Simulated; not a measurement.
# What goes wrong in a band-gap calculation: SiC (P6_3mc)

Aim: a reference run on SiC (P6_3mc), then inputs with one mistake each.

Calculated with an electronic-structure code; DFT, PBE, plane waves, PAW.

## 1. The structure

It takes space group P6_3mc (No. 186, hexagonal). The conventional cell has a = 3.076 Å, b = 3.076 Å, c = 10.071 Å, α = 90.00°, β = 90.00°, γ = 120.00°. Nearest to Si lie 4 C at 1.88 to 1.89 Å. C has 4 Si at 1.88 to 1.89 Å nearest. C has 4 Si at 1.88 to 1.89 Å nearest. Farther neighbours are not listed.

Coordinates:

```cif
data_structure
_symmetry_space_group_name_H-M 'P6_3mc'
_symmetry_Int_Tables_number 186
_cell_length_a 3.0757
_cell_length_b 3.0757
_cell_length_c 10.0706
_cell_angle_alpha 90.000
_cell_angle_beta 90.000
_cell_angle_gamma 120.000
_cell_volume 82.50
loop_
_atom_site_label
_atom_site_type_symbol
_atom_site_symmetry_multiplicity
_atom_site_Wyckoff_symbol
_atom_site_fract_x
_atom_site_fract_y
_atom_site_fract_z
_atom_site_occupancy
Si1 Si 2 b 0.66667 0.33333 0.93784 1
Si2 Si 2 a 0.00000 0.00000 0.68789 1
C1 C 2 b 0.66667 0.33333 0.74980 1
C2 C 2 a 0.00000 0.00000 0.50046 1
```

The cell and positions are those that the Materials Project relaxed with its own functionals (PBE, PBE+U or r2SCAN), kept fixed. The default PAW set here is soft_2. Its files were made with PBE.

## 2. The sound run: PBE bands

The cheap functional maps the bands first; the places of the edges decide which points the dearer methods must see.

input.yaml

```yaml
crystal:
  lattice:
    - [3.0756941497, 0.0, 0.0]
    - [-1.5378470748, 2.6636292679, 0.0]
    - [0.0, 0.0, 10.07064648]
  atoms:
    - { symbol: Si, position: [0.66666667, 0.33333333, 0.93784198] }
    - { symbol: Si, position: [0.33333333, 0.66666667, 0.43784198] }
    - { symbol: Si, position: [0.0, 0.0, 0.68789438] }
    - { symbol: Si, position: [0.0, 0.0, 0.18789438] }
    - { symbol: C, position: [0.66666667, 0.33333333, 0.74980259] }
    - { symbol: C, position: [0.33333333, 0.66666667, 0.24980259] }
    - { symbol: C, position: [0.0, 0.0, 0.50046005] }
    - { symbol: C, position: [0.0, 0.0, 0.00046005] }
kpoints:
  mp_grid: { grid: [12, 12, 2] }
  band_path:
    path:
      - [[0.0, 0.0, 0.0], [0.5, 0.0, 0.0], [0.33333333, 0.33333333, 0.0], [0.0, 0.0, 0.0], [0.0, 0.0, 0.5], [0.5, 0.0, 0.5], [0.33333333, 0.33333333, 0.5], [0.0, 0.0, 0.5]]
      - [[0.5, 0.0, 0.5], [0.5, 0.0, 0.0]]
      - [[0.33333333, 0.33333333, 0.5], [0.33333333, 0.33333333, 0.0]]
    npoints: 10
hamiltonian:
  xc: pbe
scf:
  occupations: { method: fermi_dirac, width: 0.02 }
  n_extra_bands: 6
output:
  eigenvalues: true
  write_density: true
  write_potential: true
  elf: true
  volumetric_format: npy
```

Launch:

```console
> dft run input.yaml --threads 3 --pin off --max-ram 92160MiB --backend cuda --events-out ev --progress --plain --runs-dir out --devices 1 --max-vram 13GiB
```

Numbers of over 12 decimals in the logs are rounded to 6 here.

Log:

```text
scf.n_extra_bands = 6 over 16 filled bands (N_el = 32.0): the run solves 22 bands
GPUs: using 1 of 1 available (devices: 1).
Engine: dft, x86_64-unknown-linux-gnu
Pseudopotentials: kind: paw
Pseudopotential: Si, paw, valence charge 4, recommended cutoff 420 eV (normal), Si.paw
Pseudopotential: C, paw, valence charge 4, recommended cutoff 420 eV (normal), C.paw
Functional definition: PBE
  parameter kappa = 0.804
  parameter beta = 0.066725
  exchange = pbe_x(kappa = kappa, mu = beta*pi^2/3)
  correlation = pbe_c(beta = beta)
device memory: the entry about to start is reckoned to put 2.0 GiB on a device that reports 49.5 GiB free (of which the cap on the GPU budget leaves the run 13.0 GiB)
GPU FFT provider: cuFFT
GPU libraries: cuBLAS 13.8.2, cuFFT 12.4.0, cuSOLVER 12.3.4
Crystal: 8 atoms, lattice volume = 82.504 Å³
Basis set: ecut = 420 eV, 1605 PW (Γ)
Bands: 22, of which v1, the nominal top of the filled ones, is band 16 counted from 1 (15 counted from 0)
Symmetry: 12 space group operations
Space group: P63mc (ITA 186), of the structure as read, at distance tolerance 4.4e-5 Å
k-points: 38 of 288
Non-local potential: Si, projectors of the file, l = 0: 2, l = 1: 2, l = 2: 2
Non-local potential: C, projectors of the file, l = 0: 2, l = 1: 2, l = 2: 1
PAW form: soft (Blöchl's): semilocal exchange-correlation on the pseudo side does not see the compensation charge
PAW one-centre angular grid: Si, 110 points (default); XC on 64 Gauss nodes
PAW one-centre angular grid: C, 110 points (default); XC on 64 Gauss nodes
Initial density: superposition of atomic densities (neutral atoms: chi_scale 0, normalization atom), corrected by the library's trained network
Initial wavefunctions: pseudopotential atomic-orbital guess
GPU buffer pool allocated for 41472 grid points (all kernels)
GPU transforms: local potential and band sums: pruned to the plane-wave sphere, on 24×24×72
Functional: x = pbe(κ = 0.804, μ = 0.219515), c = pbe(β = 0.066725)
SCF iter   1: F=—  HF=-3548.628148 eV  |F-HF|=—  |Δ(HF+E_count)|=         —  Δρ=2.65e-3  dr2=6.17e-3  ethr=1.77e-3  ⟨swp⟩=6.8  Hψ=4829  notcnv=0
preconditioner: auto → none  [insulator: Δε(μ)=2.199 eV  Ē_g=11.353 eV  σ=0.020 eV  W_gap=1.00  n_scr=6 (ndim 8)  ℏωp=23.1 eV  f_vac=0.000  D(μ)=0.00/eV (n_scr^D=0)  ε∞_Penn≈5.1]
SCF iter   2: F=—  HF=-3548.627801 eV  |F-HF|=—  |Δ(HF+E_count)|=   3.47e-4  Δρ=7.59e-4  dr2=2.15e-4  ethr=1.93e-5  ⟨swp⟩=2.3  Hψ=1848  notcnv=0  defer=74
SCF iter   3: F=—  HF=-3548.628000 eV  |F-HF|=—  |Δ(HF+E_count)|=   1.99e-4  Δρ=3.19e-4  dr2=3.48e-5  ethr=6.72e-7  ⟨swp⟩=2.3  Hψ=1386  notcnv=0  defer=74
SCF iter   4: F=—  HF=-3548.628035 eV  |F-HF|=—  |Δ(HF+E_count)|=   3.43e-5  Δρ=5.17e-5  dr2=4.84e-6  ethr=1.09e-7  ⟨swp⟩=2.0  Hψ=1339  notcnv=0  defer=74
SCF iter   5: F=—  HF=-3548.628034 eV  |F-HF|=—  |Δ(HF+E_count)|=   1.76e-7  Δρ=1.73e-5  dr2=2.09e-7  ethr=1.51e-8  ⟨swp⟩=2.0  Hψ=1200  notcnv=0  defer=74
SCF iter   6: F=-3548.628035 eV  HF=-3548.628035 eV  |F-HF|=1.28e-8  |Δ(HF+E_count)|=   2.46e-7  Δρ=3.82e-6  dr2=6.95e-9  ethr=3.13e-10  ⟨swp⟩=6.6  Hψ=2686  notcnv=0
SCF 1 converged in 6 iterations: F = -3548.628035 eV  dr2 = 6.95e-9
[...]
device memory: the entry about to start is reckoned to put 2.5 GiB on a device that reports 60.6 GiB free (of which the cap on the GPU budget leaves the run 13.0 GiB)
NSCF: frozen V_eff on 93 k-points, pencils in batches of 32, up to order 100
SCF converged after 6 iterations
Free energy (F): -3548.628035 eV
Harris-Foulkes:  -3548.628035 eV  (|F-HF|=1.28e-8)
Internal energy: -3548.628035 eV  (E = F + TS)
E sigma→0 (E₀):  -3548.628035 eV
Fermi energy:    10.699498 eV
--- Per-component energies (eV) ---
  E_band       = 115.780014
  E_kinetic    = 543.613824
  E_local      = -418.471860  (includes V_loc(G=0)·N_el)
  E_nonlocal   = 207.505371
  E_hartree    = 128.941452
  E_xc         = -422.294687
  E_vxc        = -437.851716  (∫ρ·V_xc dr)
  E_paw        = -2448.400881  (= ΣΔE_a)
  E_vpaw       = -36.898267  (= ΣTr[D̂ρ^β])
  E_aug_tail   = 0.000057  (compensation charges beyond the density's cutoff)
  E_ewald      = -1139.521310
  E_smearing   = -0.000000  (= −TS)
  E_closure    = -0.000000  (closes the sum)
  Σ components = -3548.628035   (vs F -3548.628035, Δ=0.00e0)
--- Band table (eV; the first three rows and the last of 38) ---
  k-point 0: bands = [... 12 lower, 9.0041, 9.5352, 9.5877, 9.5877, 14.6981, 15.2769, 15.8900, 15.9221, ... 2 higher]
  k-point 1: bands = [... 12 lower, 9.3814, 9.3814, 9.3814, 9.3814, 14.9067, 14.9067, 16.3646, 16.3646, ... 2 higher]
  k-point 2: bands = [... 12 lower, 8.8310, 9.1336, 9.4546, 9.5369, 15.0353, 15.5795, 15.8104, 16.1043, ... 2 higher]
  k-point 37: bands = [... 12 lower, 6.8335, 6.8335, 7.1356, 7.1356, 12.8305, 12.8305, 16.2777, 16.2777, ... 2 higher]
```

Run time: 8.8 s. Hardware: 1 × NVIDIA H100 80GB HBM3 (shared by 6 runs) with 3 threads of AMD EPYC 7R13 (Zen 3), shared host; peak memory 0.91 GiB.

This step gave:

* filled bands: 16
* gap: 2.227 eV
* valence top at: Γ
* conduction bottom at: M
* least direct gap: 3.350 eV

The gap is indirect, with the least direct gap 1.12 eV higher.

## 3. Faulty input 1

input.yaml, the sections that differ from step 2:

```yaml
kpoints:
  mp_grid: { grid: [1, 1, 1] }
# crystal, hamiltonian, scf, output: as in step 2
```

Log:

```text
[...]
GPUs: using 1 of 1 available (devices: 1).
[...]
GPU FFT provider: cuFFT
GPU libraries: cuBLAS 13.8.2, cuFFT 12.4.0, cuSOLVER 12.3.4
Crystal: 8 atoms, lattice volume = 82.504 Å³
Basis set: ecut = 420 eV, 1605 PW (Γ)
Bands: 22, of which v1, the nominal top of the filled ones, is band 16 counted from 1 (15 counted from 0)
[... 1 set-up line left out ...]
[...]
k-points: 1
[...]
GPU buffer pool allocated for 41472 grid points (all kernels)
[...]
SCF iter   1: F=—  HF=-3514.408835 eV  |F-HF|=—  |Δ(HF+E_count)|=         —  Δρ=1.04e-1  dr2=7.78e0  ethr=1.77e-3  ⟨swp⟩=8.0  Hψ=132  notcnv=0
[...]
SCF iter   8: F=-3512.321366 eV  HF=-3512.321366 eV  |F-HF|=2.33e-8  |Δ(HF+E_count)|=   2.18e-5  Δρ=7.84e-6  dr2=4.54e-8  ethr=3.13e-10  ⟨swp⟩=5.0  Hψ=85  notcnv=0
SCF 1 converged in 8 iterations: F = -3512.321366 eV  dr2 = 4.54e-8
[...]
SCF converged after 8 iterations
Free energy (F): -3512.321366 eV
[...]
Internal energy: -3512.321366 eV  (E = F + TS)
E sigma→0 (E₀):  -3512.321366 eV
Fermi energy:    13.046935 eV
[...]
--- Band table (eV) ---
  k-point 0: bands = [... 12 lower, 10.1334, 10.6252, 10.8245, 10.8245, 15.2555, 15.7946, 16.4411, 16.7046, ... 2 higher]
```

Run time: 3.6 s. Hardware: 1 × NVIDIA H100 80GB HBM3 (shared by 6 runs) with 3 threads; peak memory 0.85 GiB.

It printed:

```
Fermi energy     : 13.05 eV
gap              : 4.431 eV
least direct gap : 4.431 eV
```

Question: What is wrong here?

The run ended normally, though the input holds a fault or crude settings.

The fault: gap read at the zone centre alone. One k point gives a poor density, and only the levels at Γ. The gap by band count reads 4.43 eV against 2.23 eV.

## 4. Faulty input 2

input.yaml, the sections that differ from step 3:

```yaml
kpoints:
  mp_grid: { grid: [12, 12, 2] }
  band_path:
    path:
      - [0.0, 0.0, 0.0]
      - [0.5, 0.0, 0.0]
      - [0.33333333, 0.33333333, 0.0]
      - [0.0, 0.0, 0.5]
      - [0.5, 0.0, 0.5]
      - [0.33333333, 0.33333333, 0.5]
    npoints: 1
scf:
  occupations: { method: fixed }
  n_extra_bands: 6
  max_iter: 2
output:
  eigenvalues: true
# crystal, hamiltonian: as in step 3
```

Log:

```text
scf.n_extra_bands = 6 over 16 filled bands (N_el = 32.0): the run solves 22 bands
GPUs: using 1 of 1 available (devices: 1).
[... 9 set-up lines left out ...]
device memory: the entry about to start is reckoned to put 2.0 GiB on a device that reports 47.5 GiB free (of which the cap on the GPU budget leaves the run 13.0 GiB)
GPU FFT provider: cuFFT
GPU libraries: cuBLAS 13.8.2, cuFFT 12.4.0, cuSOLVER 12.3.4
Crystal: 8 atoms, lattice volume = 82.504 Å³
Basis set: ecut = 420 eV, 1605 PW (Γ)
Bands: 22, of which v1, the nominal top of the filled ones, is band 16 counted from 1 (15 counted from 0)
[... 2 set-up lines left out ...]
k-points: 38 of 288
[... 7 set-up lines left out ...]
GPU buffer pool allocated for 41472 grid points (all kernels)
GPU transforms: local potential and band sums: pruned to the plane-wave sphere, on 24×24×72
[... 1 set-up line left out ...]
SCF iter   1: F=—  HF=-3548.628661 eV  |F-HF|=—  |Δ(HF+E_count)|=         —  Δρ=2.55e-3  dr2=5.71e-3  ethr=1.77e-3  ⟨swp⟩=9.2  Hψ=9442  notcnv=0
preconditioner: auto → none  [insulator: Δε(μ)=2.199 eV  Ē_g=11.353 eV  n_scr=6 (ndim 8)  ℏωp=23.1 eV  f_vac=0.000  ε∞_Penn≈5.1]
SCF iter   2: F=—  HF=-3548.627824 eV  |F-HF|=—  |Δ(HF+E_count)|=   8.37e-4  Δρ=9.43e-4  dr2=3.92e-4  ethr=1.78e-5  ⟨swp⟩=5.3  Hψ=5020  notcnv=0
Error: did not converge after 2 iterations: dr2 = 3.92e-4 (threshold 1.00e-7), under the density mixer `msr1`, which `scf.mixing.algorithm: auto` chose by the deck's other keys (type `scf.mixing.algorithm: msr1` to keep it); at k-index 12, counted from 0 in this SCF's own list of k-points, the highest band that the last eigensolve's fill by count filled, 8.463185 eV, and the lowest that it left empty, 11.816324 eV, l [...]
```

The job ended after 5.1 s (1 × NVIDIA H100 80GB HBM3 (shared by 6 runs) with 3 threads; peak memory 0.87 GiB).

Q: What is wrong here?

No converged result was reached; the numbers in the log don't describe the system.

The program's message: “Error: did not converge after 2 iterations: dr2 = 3.92e-4 (threshold 1.00e-7), under the density mixer `msr1`, which `scf.mixing.algorithm: auto` chose by the deck's other keys (type `scf.mixing.algor …”

The fault: too few SCF iterations. The loop ends before the density is self-consistent.

## 5. Faulty input 3

Edit input.yaml of step 4 so:

```diff
@@ -16,11 +16,2 @@
   mp_grid: { grid: [12, 12, 2] }
-  band_path:
-    path:
-      - [0.0, 0.0, 0.0]
-      - [0.5, 0.0, 0.0]
-      - [0.33333333, 0.33333333, 0.0]
-      - [0.0, 0.0, 0.5]
-      - [0.5, 0.0, 0.5]
-      - [0.33333333, 0.33333333, 0.5]
-    npoints: 1
 hamiltonian:
@@ -30,3 +21,3 @@
   n_extra_bands: 6
-  max_iter: 2
+  mixing_beta: 0.3
 output:
```

Launch:

```console
> dft run input.yaml --threads 3 --pin off --max-ram 92160MiB --backend cpu --events-out ev --progress --plain --runs-dir out
```

Log:

```text
Error: YAML parse error: error: line 22 column 3: unknown field `mixing_beta`, expected one of max_iter, algorithm, n_extra_bands, self_checks, convergence, lower_state_search, omitted_lower_state_checks, lower_solution_reach, mixing, occupations, eigensolver, initial_density, exx
  --> <input>:22:3
   |
20 |   occupations: { method: fixed }
21 |   n_extra_bands: 6
22 |   mixing_beta: 0.3
   |   ^ unknown field `mixing_beta`, expected one of max_iter, algorithm, n_extra_bands, self_checks, convergence, lower_state_search, omitted_lower_state_checks, lower_solution_reach, mixing, occupations, eigensolver, initial_density, exx
23 | output:
24 |   eigenvalues: true
   |
```

Wall time 0.04 s (3 threads); peak memory 0.027 GiB.

Q: What is wrong here?

The run ended with an error.

The program's message: “Error: YAML parse error: error: line 22 column 3: unknown field `mixing_beta`, expected one of max_iter, algorithm, n_extra_bands, self_checks, convergence, lower_state_search, omitted_lower_state_che …”

The fault: a key or word of another program. The word belongs to another program; here the wavefunction cutoff is basis.ecutwfc, the mesh kpoints.mp_grid and the screened hybrid hse06.

## 6. Faulty input 4

input.yaml, the sections that differ from step 5:

```yaml
kpoints:
  mp_grid: { grid: [12, 12, 2] }
  band_path:
    path:
      - [0.0, 0.0, 0.0]
      - [0.5, 0.0, 0.0]
      - [0.33333333, 0.33333333, 0.0]
      - [0.0, 0.0, 0.5]
      - [0.5, 0.0, 0.5]
      - [0.33333333, 0.33333333, 0.5]
    npoints: 1
scf:
  occupations: { method: fermi_dirac, width: 0.02 }
  n_extra_bands: 6
  max_iter: 60
output:
  eigenvalues: true
  write_density: true
  write_potential: true
  elf: true
  volumetric_format: npy
basis:
  ecutwfc: 60
# crystal, hamiltonian: as in step 5
```

Launch:

```console
> dft run input.yaml --threads 3 --pin off --max-ram 92160MiB --backend cuda --events-out ev --progress --plain --runs-dir out --devices 1 --max-vram 13GiB
```

Log:

```text
Warning: basis.ecutwfc = 60 eV is below the records' recommended 420 eV, and the density's cutoff is lower with it unless basis.ecutrho_ratio is high enough to keep the records' density cutoff: compare with a run at a higher cutoff
Warning: basis.ecutrho_ratio 4 (ecutrho = 240 eV, dense FFT grid 8×8×27): the grid does not resolve the core-correction charge of C (measure 0.89 e/Å^2.5), Si (0.58); warned from 0.08. The energy and each atom's force then go with where the atoms sit on the grid: [figures from the program's tests cut] If this deck is also warned that a cutoff or its ratio is below what is recommended, mend that before anything below. [...]
[...]
GPUs: using 1 of 1 available (devices: 1).
[...]
GPU FFT provider: cuFFT
GPU libraries: cuBLAS 13.8.2, cuFFT 12.4.0, cuSOLVER 12.3.4
Crystal: 8 atoms, lattice volume = 82.504 Å³
Basis set: ecut = 60 eV, 79 PW (Γ)
Bands: 22, of which v1, the nominal top of the filled ones, is band 16 counted from 1 (15 counted from 0)
[... 1 set-up line left out ...]
[...]
k-points: 38 of 288
[...]
GPU buffer pool allocated for 1728 grid points (all kernels)
GPU transforms: local potential and band sums: the whole-box path, slower on large boxes, on 8×8×25 (no pruned transform is built for box sides of 8 points)
[...]
SCF iter   1: F=—  HF=-3495.526079 eV  |F-HF|=—  |Δ(HF+E_count)|=         —  Δρ=2.05e-1  dr2=3.44e1  ethr=1.77e-3  ⟨swp⟩=5.0  Hψ=4926  notcnv=0
[...]
SCF iter   8: F=-3477.877062 eV  HF=-3477.877062 eV  |F-HF|=1.44e-9  |Δ(HF+E_count)|=   1.55e-8  Δρ=1.93e-6  dr2=1.52e-9  ethr=3.13e-10  ⟨swp⟩=5.3  Hψ=3017  notcnv=0
SCF 1 converged in 8 iterations: F = -3477.877062 eV  dr2 = 1.52e-9
[...]
NSCF: frozen V_eff on 6 k-points
SCF converged after 8 iterations
Free energy (F): -3477.877062 eV
[...]
Internal energy: -3477.876653 eV  (E = F + TS)
E sigma→0 (E₀):  -3477.876858 eV
Entropy (-TS):   -0.000409 eV (-0.051 meV/atom)
Fermi energy:    12.725757 eV
[...]
--- Band table (eV; the first three rows and the last of 38) ---
  k-point 0: bands = [... 12 lower, 11.6895, 12.1527, 12.8879, 12.8879, 14.8212, 15.1839, 15.6181, 16.2361, ... 2 higher]
  k-point 1: bands = [... 12 lower, 12.6266, 12.6266, 12.6266, 12.6266, 15.2602, 15.2602, 16.5186, 16.5186, ... 2 higher]
  k-point 2: bands = [... 12 lower, 11.1429, 11.4182, 12.2598, 12.6924, 15.6036, 15.9073, 16.4048, 16.8688, ... 2 higher]
  k-point 37: bands = [... 12 lower, 8.2109, 8.2109, 8.7956, 8.7956, 14.0336, 14.0336, 17.5559, 17.5559, ... 2 higher]
```

Wall time 8 s (1 × NVIDIA H100 80GB HBM3 (shared by 6 runs) with 3 threads); peak memory 0.88 GiB.

It printed:

* Fermi energy: 12.73 eV
* gap: -0.2593 eV
* least direct gap: 1.642 eV

Question: What is the fault?

The run ended normally, though the input holds a fault or crude settings.

The fault: cutoff far too low. The basis can't hold the pseudo-orbitals, so levels and energy are far off. The gap by band count reads -0.26 eV (the bands overlap) against 2.23 eV.

## 7. Results

```yaml
sound_run: gap 2.23 eV
gap_read_at_the_zone_centre_alone: converged, gap 4.43 eV
too_few_scf_iterations: not converged
a_key_or_word_of_another_program: refused
cutoff_far_too_low: converged, gap -0.26 eV
```

2 of the 4 faulty inputs ran to the end and printed a gap: a normal exit is no proof of a sound input, and warnings, forces and pressure in the log are worth a look.

[Paths, hosts, dates, memory and timing lines, banners, echoed tables and standing remarks are left out of the program output.]

[Logs are printed without paths, hosts, clocks, repeated set-up lines and the standing remarks that a program may print on its own settings, such as how far it seeks lower states.]

[Runs of the session that timed out or met a known fault of the program may be left out.]

[Cells called generated may have been cut or substituted from an entry of the Crystallography Open Database or the Materials Project.]

[Hosts, paths, dates, database ids (printed as entryN), source tags and the programs' standing remarks are cut or masked in the printed files.]
